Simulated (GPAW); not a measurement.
**Optical response of CaSe**

Wanted: where CaSe starts to absorb, how strongly, and its refractive index. The cell comes from an older database entry, whose edges can differ from later determinations, mostly by under a per cent.

Method: DFT, PBE, plane-wave PAW (GPAW data sets), scalar-relativistic, RPA, optical limit, in GPAW 26.7.0.

The database entry behind the starting cell differs from later determinations by our own check (0.1 to 0.3 % short, probably kX units), so it need not match the best structure at ambient conditions.

## (1) The starting structure

The structure is cubic, space group Fm-3m (No. 225). The conventional cell has a = 5.912 Å, b = 5.912 Å, c = 5.912 Å, α = 90.00°, β = 90.00°, γ = 90.00°. Nearest to Se lie 6 Ca at 2.96 Å. Ca has 6 Se at 2.96 Å nearest. Farther neighbours and most contacts between anions are not listed.

As a file:

```cif
data_structure
_symmetry_space_group_name_H-M 'Fm-3m'
_symmetry_Int_Tables_number 225
_cell_length_a 5.9120
_cell_length_b 5.9120
_cell_length_c 5.9120
_cell_angle_alpha 90.000
_cell_angle_beta 90.000
_cell_angle_gamma 90.000
_cell_volume 206.63
loop_
_atom_site_label
_atom_site_type_symbol
_atom_site_symmetry_multiplicity
_atom_site_Wyckoff_symbol
_atom_site_fract_x
_atom_site_fract_y
_atom_site_fract_z
_atom_site_occupancy
Se1 Se 4 b 0.50000 0.00000 0.00000 1
Ca1 Ca 4 a 0.00000 0.00000 0.00000 1
```

## (2) Dielectric function, RPA

Local fields let the induced charge screen the field inside the cell, which as a rule lowers ε, most along directions where the density is uneven.

Contents of df.py:

```python
from gpaw.response.df import DielectricFunction

df = DielectricFunction('full.gpw', frequencies={'type': 'nonlinear', 'domega0': 0.03, 'omega2': 8},
                        ecut=50,
                        eta=0.15,
                        nbands=34,
                        txt='df.txt')
for direction in ['x']:
    df.get_dielectric_function(xc='RPA', direction=direction, filename=f'df_{direction}.csv')
```

Run with:

```sh
> OMP_NUM_THREADS=1 python df.py
```

The program printed:

```text
Using integrator: PointIntegrator
NonLinearFrequencyDescriptor(from 0.000 to 72.254 eV, 509 points)
Nonperiodic BCs:  [False False False]
Using integrator: PointIntegrator
NonLinearFrequencyDescriptor(from 0.000 to 72.254 eV, 509 points)
Nonperiodic BCs:  [False False False]

Calculating chi0 body with:
    Ground state adapter containing:
    Number of spins: 1
    Number of kpoints: 1000
    Number of irreducible kpoints: 47
    Number of completely occupied states: 8
    Number of partially occupied states: 8

    Linear response parametrization:
    q_c: [0.0, 0.0, 0.0]
    Number of frequency points: 509
    Planewave cutoff: 50.0
    Number of bands: 34
    Number of planewaves: 51
    Broadening (eta): 0.15

Integrating chi0 body.

Symmetries of q_c:
    Direct symmetries (Uq -> q): 48
    Indirect symmetries (TUq -> q): 0
In total 48 allowed symmetries.

47 groups of equivalent kpoints. 95.3% reduction.

Integral kind: spectral function

Calculating chi0 optical extensions with:
    Ground state adapter containing:
    Number of spins: 1
    Number of kpoints: 1000
    Number of irreducible kpoints: 47
    Number of completely occupied states: 8
    Number of partially occupied states: 8

    Linear response parametrization:
    Number of frequency points: 509
    Planewave cutoff: 50.0
    Number of bands: 34
    Number of planewaves: 51
    Broadening (eta): 0.15
Integrating chi0 head and wings.

Symmetries of q_c:
    Direct symmetries (Uq -> q): 48
    Indirect symmetries (TUq -> q): 0
In total 48 allowed symmetries.

47 groups of equivalent kpoints. 95.3% reduction.

Integral kind: spectral function wings
```

Run time: 9.1 s. Hardware: 1 thread of Intel Xeon Platinum 8488C (Sapphire Rapids), shared host; peak memory 0.26 GiB.

Read-outs, printed or worked out from the files:

```
electronic dielectric constant ε∞, mean over x, y and z (by symmetry where fewer were run) : 5.153
main peak of Im epsilon, first axis                                                        : 5.520 eV
```

Some rows of df_x.csv (energy; Re and Im without local fields; Re and Im with them):

```text
0.000000, 6.058525, -0.000000, 5.153187, -0.000000
0.429336, 6.093621, 0.024891, 5.180388, 0.019284
0.878195, 6.210168, 0.054358, 5.270619, 0.042043
1.347938, 6.438399, 0.094694, 5.446895, 0.073008
1.840057, 6.844193, 0.161304, 5.758985, 0.123685
2.356191, 7.600929, 0.311659, 6.336742, 0.236687
2.898142, 9.310088, 1.207715, 7.626922, 0.900691
3.467895, 9.614599, 4.316838, 7.894154, 3.140802
4.067647, 7.250762, 6.520499, 6.316219, 5.089592
4.699832, 4.972329, 7.688628, 4.417715, 5.967678
5.367152, 4.194590, 7.835519, 3.802962, 5.938268
6.072622, 1.928666, 7.418229, 2.186273, 5.560095
6.819608, 0.138772, 6.569405, 1.131192, 5.353233
7.611886, -2.344889, 4.849221, -1.264999, 4.781317
8.453705, -1.714105, 3.054779, -1.082839, 3.247655
9.349861, -0.440344, 1.626754, -0.489015, 1.452251
10.305790, 0.078150, 1.925121, 0.073023, 1.520237
11.327680, -0.495376, 2.388575, 0.353505, 1.886526
12.422601, -0.671127, 0.972105, -0.497253, 1.218679
13.598673, -0.156773, 0.710583, -0.085020, 0.686920
```

Values under the direct gap are tails of Lorentzian lines. Im ε, E ∥ x against photon energy; read off at these points:

```tsv
photon energy (eV)	Im ε, E ∥ x
0.00	0
0.50	0.0226
1.00	0.0491
1.50	0.0859
2.00	0.148
2.50	0.300
3.00	1.29
3.50	3.21
4.00	5.15
4.50	6.08
4.61	6.29
5.00	5.65
5.50	6.37
6.00	5.68
6.28	6.21
6.50	5.57
7.00	5.79
7.50	5.38
8.00	3.55
8.50	3.19
9.00	2.06
9.50	1.43
10.00	1.71
10.50	1.69
11.00	1.63
11.50	2.23
12.00	1.51
12.50	1.12
13.00	0.883
13.50	0.723
```

The Re ε, E ∥ x by photon energy:

photon energy (eV), Re ε, E ∥ x and a bar from the least value:
```
      0.0       5.15 #####################
      0.5       5.19 #####################
      1.0       5.31 ######################
      1.5       5.53 ######################
      2.0       5.90 ########################
      2.5       6.58 ##########################
      3.0       7.81 ##############################
      3.5       7.90 ##############################
      4.0       6.53 ##########################
      4.5       5.76 #######################
      5.0       4.54 ###################
      5.5       3.40 ################
      6.0       2.11 ###########
      6.5       1.38 #########
      7.0       0.84 #######
      7.5      -1.01 #
      8.0      -0.97 ##
      8.5      -1.10 #
      9.0      -1.47 
      9.5      -0.29 ####
     10.0      -0.06 #####
     10.5       0.14 #####
     11.0       0.24 #####
     11.5       0.18 #####
     12.0      -0.42 ###
     12.5      -0.47 ###
     13.0      -0.24 ####
     13.5      -0.13 ####
```

Values under the direct gap are tails of Lorentzian lines. Table of loss function −Im 1/ε at q → 0, E ∥ x by energy loss; read off at these points:

energy loss (eV), loss function −Im 1/ε at q → 0, E ∥ x and a bar:
```
     0.00       0.00 
     0.50       0.00 
     1.00       0.00 
     1.50       0.00 
     2.00       0.00 
     2.50       0.01 
     3.00       0.02 
     3.50       0.04 #
     4.00       0.07 #
     4.50       0.09 ##
     5.00       0.11 ##
     5.50       0.12 ##
     6.00       0.15 ###
     6.50       0.17 ###
     7.00       0.17 ###
     7.50       0.18 ###
     8.00       0.26 #####
     8.50       0.28 #####
     9.00       0.32 ######
     9.50       0.67 ############
    10.00       0.58 ###########
    10.50       0.59 ###########
    11.00       0.60 ###########
    11.50       0.44 ########
    12.00       0.62 ###########
    12.50       0.76 ##############
    13.00       1.06 ###################
    13.50       1.34 #########################
    13.86       1.63 ##############################
```

The reflectivity at normal incidence, E ∥ x has structure finer than the step of the table below, so its rows give means over 0.5 eV, whole bins alone (the curve runs from 0 to 14.0 eV). Peaks (eV: height): 7.67: 37.4, 9.02: 42.1, 11.79: 29.3.

Table of reflectivity at normal incidence, E ∥ x by photon energy; means over each step:

```tsv
photon energy (eV)	reflectivity at normal incidence, E ∥ x (%)
0.5	15.2
1.0	15.6
1.5	16.3
2.0	17.4
2.5	19.4
3.0	22.7
3.5	25.2
4.0	26.2
4.5	26.9
5.0	26.3
5.5	27.7
6.0	27.6
6.5	28.9
7.0	30.1
7.5	35.9
8.0	33.7
8.5	34.4
9.0	38.8
9.5	23.4
10.0	19.3
10.5	16.7
11.0	15.5
11.5	20.5
12.0	26.9
12.5	27.9
13.0	23.8
13.5	21.7
```

Values under the direct gap are tails of Lorentzian lines. The Im ε, E ∥ x by photon energy; read off at these points:

```tsv
photon energy (eV)	without local fields	with local fields
0.00	0	0
0.50	0.0292	0.0226
1.00	0.0636	0.0491
1.50	0.112	0.0859
2.00	0.194	0.148
2.50	0.397	0.300
3.00	1.74	1.29
3.50	4.43	3.21
4.00	6.65	5.15
4.50	7.86	6.08
4.56	8.09	6.29
5.00	7.32	5.65
5.50	8.37	6.37
6.00	7.45	5.68
6.23	8.09	6.07
6.50	7.04	5.57
7.00	6.86	5.79
7.50	5.50	5.38
8.00	3.60	3.55
8.50	2.99	3.19
9.00	1.74	2.06
9.50	1.69	1.43
10.00	1.90	1.71
10.50	2.17	1.69
11.00	2.14	1.63
11.40	2.41	2.01
11.50	2.30	2.23
12.00	1.24	1.51
12.50	0.915	1.12
13.00	0.795	0.883
13.50	0.726	0.723
```

From ε follow the optical constants at some laser and lamp lines:

```tsv
wavelength (nm)	n	k	R (%)	1/α
633	2.42	0.029	17.3	1.7 µm
532	2.51	0.045	18.5	932 nm
450	2.68	0.101	21.0	355 nm
405	2.82	0.264	23.0	122 nm
365	2.87	0.517	24.7	56 nm
248	2.43	1.162	25.9	17 nm
193	1.90	1.514	29.0	10 nm
```

Below the direct gap, k and the depth come from the tails of the Lorentzian lines, not from transitions.

Rows near the edge hang on the gap, which this functional as a rule makes too small, and phonon-assisted absorption is left out.

## (3) Results

```json
{"electronic dielectric constant ε∞, mean over x, y and z (by symmetry where fewer were run) (RPA)": "5.15", "main peak of Im epsilon, first axis": "5.52 eV"}
```

In words: At this level (PBE, RPA) CaSe has ε∞ = 5.15 and n = 2.29 at 1550 nm, and Im ε peaks at 5.5 eV. Local fields change the static value along x from 6.06 to 5.15 (-15 %). Distinct maxima of Im ε, read by a parabola through the highest points, lie at 4.59 eV (6.3), 5.17 eV (6.2), 5.52 eV (6.4) and 6.29 eV (6.2). Excitons and phonon-assisted transitions are missing; PBE gaps are as a rule too small, which pulls the onset down and ε∞ up. The sum runs over mesh points, so small or evenly spaced maxima can still be ripples of the mesh.

[Machine, clock and banner lines and Python warnings are left out of the logs.]

[Logs are printed without paths, hosts, clocks, repeated set-up lines and the standing remarks that a program may print on its own settings, such as how far it seeks lower states.]

[Hosts, paths, dates, database ids (printed as entryN), source tags and the programs' standing remarks are cut or masked in the printed files.]
